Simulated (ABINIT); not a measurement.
An input for ABINIT 10.8.3.22 (patched build) (LiF (Griceite)):

```
acell 3*1.0 Angstrom
rprim 
  0.000000000000 2.014000000000 2.014000000000
  2.014000000000 0.000000000000 2.014000000000
  2.014000000000 2.014000000000 -0.000000000000
ntypat 2
znucl 3 9
natom 2
typat 1 2
xred 
  0.000000000000 0.000000000000 0.000000000000
  0.500000000000 0.500000000000 0.500000000000
pp_dirpath "pseudos"
pseudos "Li.upf, F.upf"
ecut 36
ngkpt 6 6 6
nshiftk 1
shiftk 0 0 0
kptopt 1
chksymbreak 0
istwfk *1
occopt 1
irdwfk 1
optdriver 3
nband 13
ecuteps 5.6
inclvkb 2
awtr 1
symchi 1
gwcomp 1
gwencomp 1.5
indata_prefix "in"
outdata_prefix "out"
tmpdata_prefix "tmp"
```

```sh
abinit run.abi > log
```

How long will it take on 1 MPI rank of Arm Neoverse V1, shared host, and how much memory?

It took 26 s; on shared hardware allow 13 s to 51 s. Peak host memory was 0.13 GiB.

[Paths, hosts, dates, memory and timing lines, banners, echoed tables and standing remarks are left out of the program output.]

[Logs are printed without paths, hosts, clocks, repeated set-up lines and the standing remarks that a program may print on its own settings, such as how far it seeks lower states.]

[Runs of the session that timed out or met a known fault of the program may be left out.]

[Hosts, paths, dates, database ids (printed as entryN), source tags and the programs' standing remarks are cut or masked in the printed files.]

[G0W0 gaps are taken among the corrected bands and points alone; a level outside them can change the order at an edge.]

[Where the unnamed code stands beside ABINIT at settings called matched, ABINIT's density can come from a denser mesh and the files from another edition; pairs whose starting gaps differed by over 0.03 eV were left out, so agreement reads better than it is.]
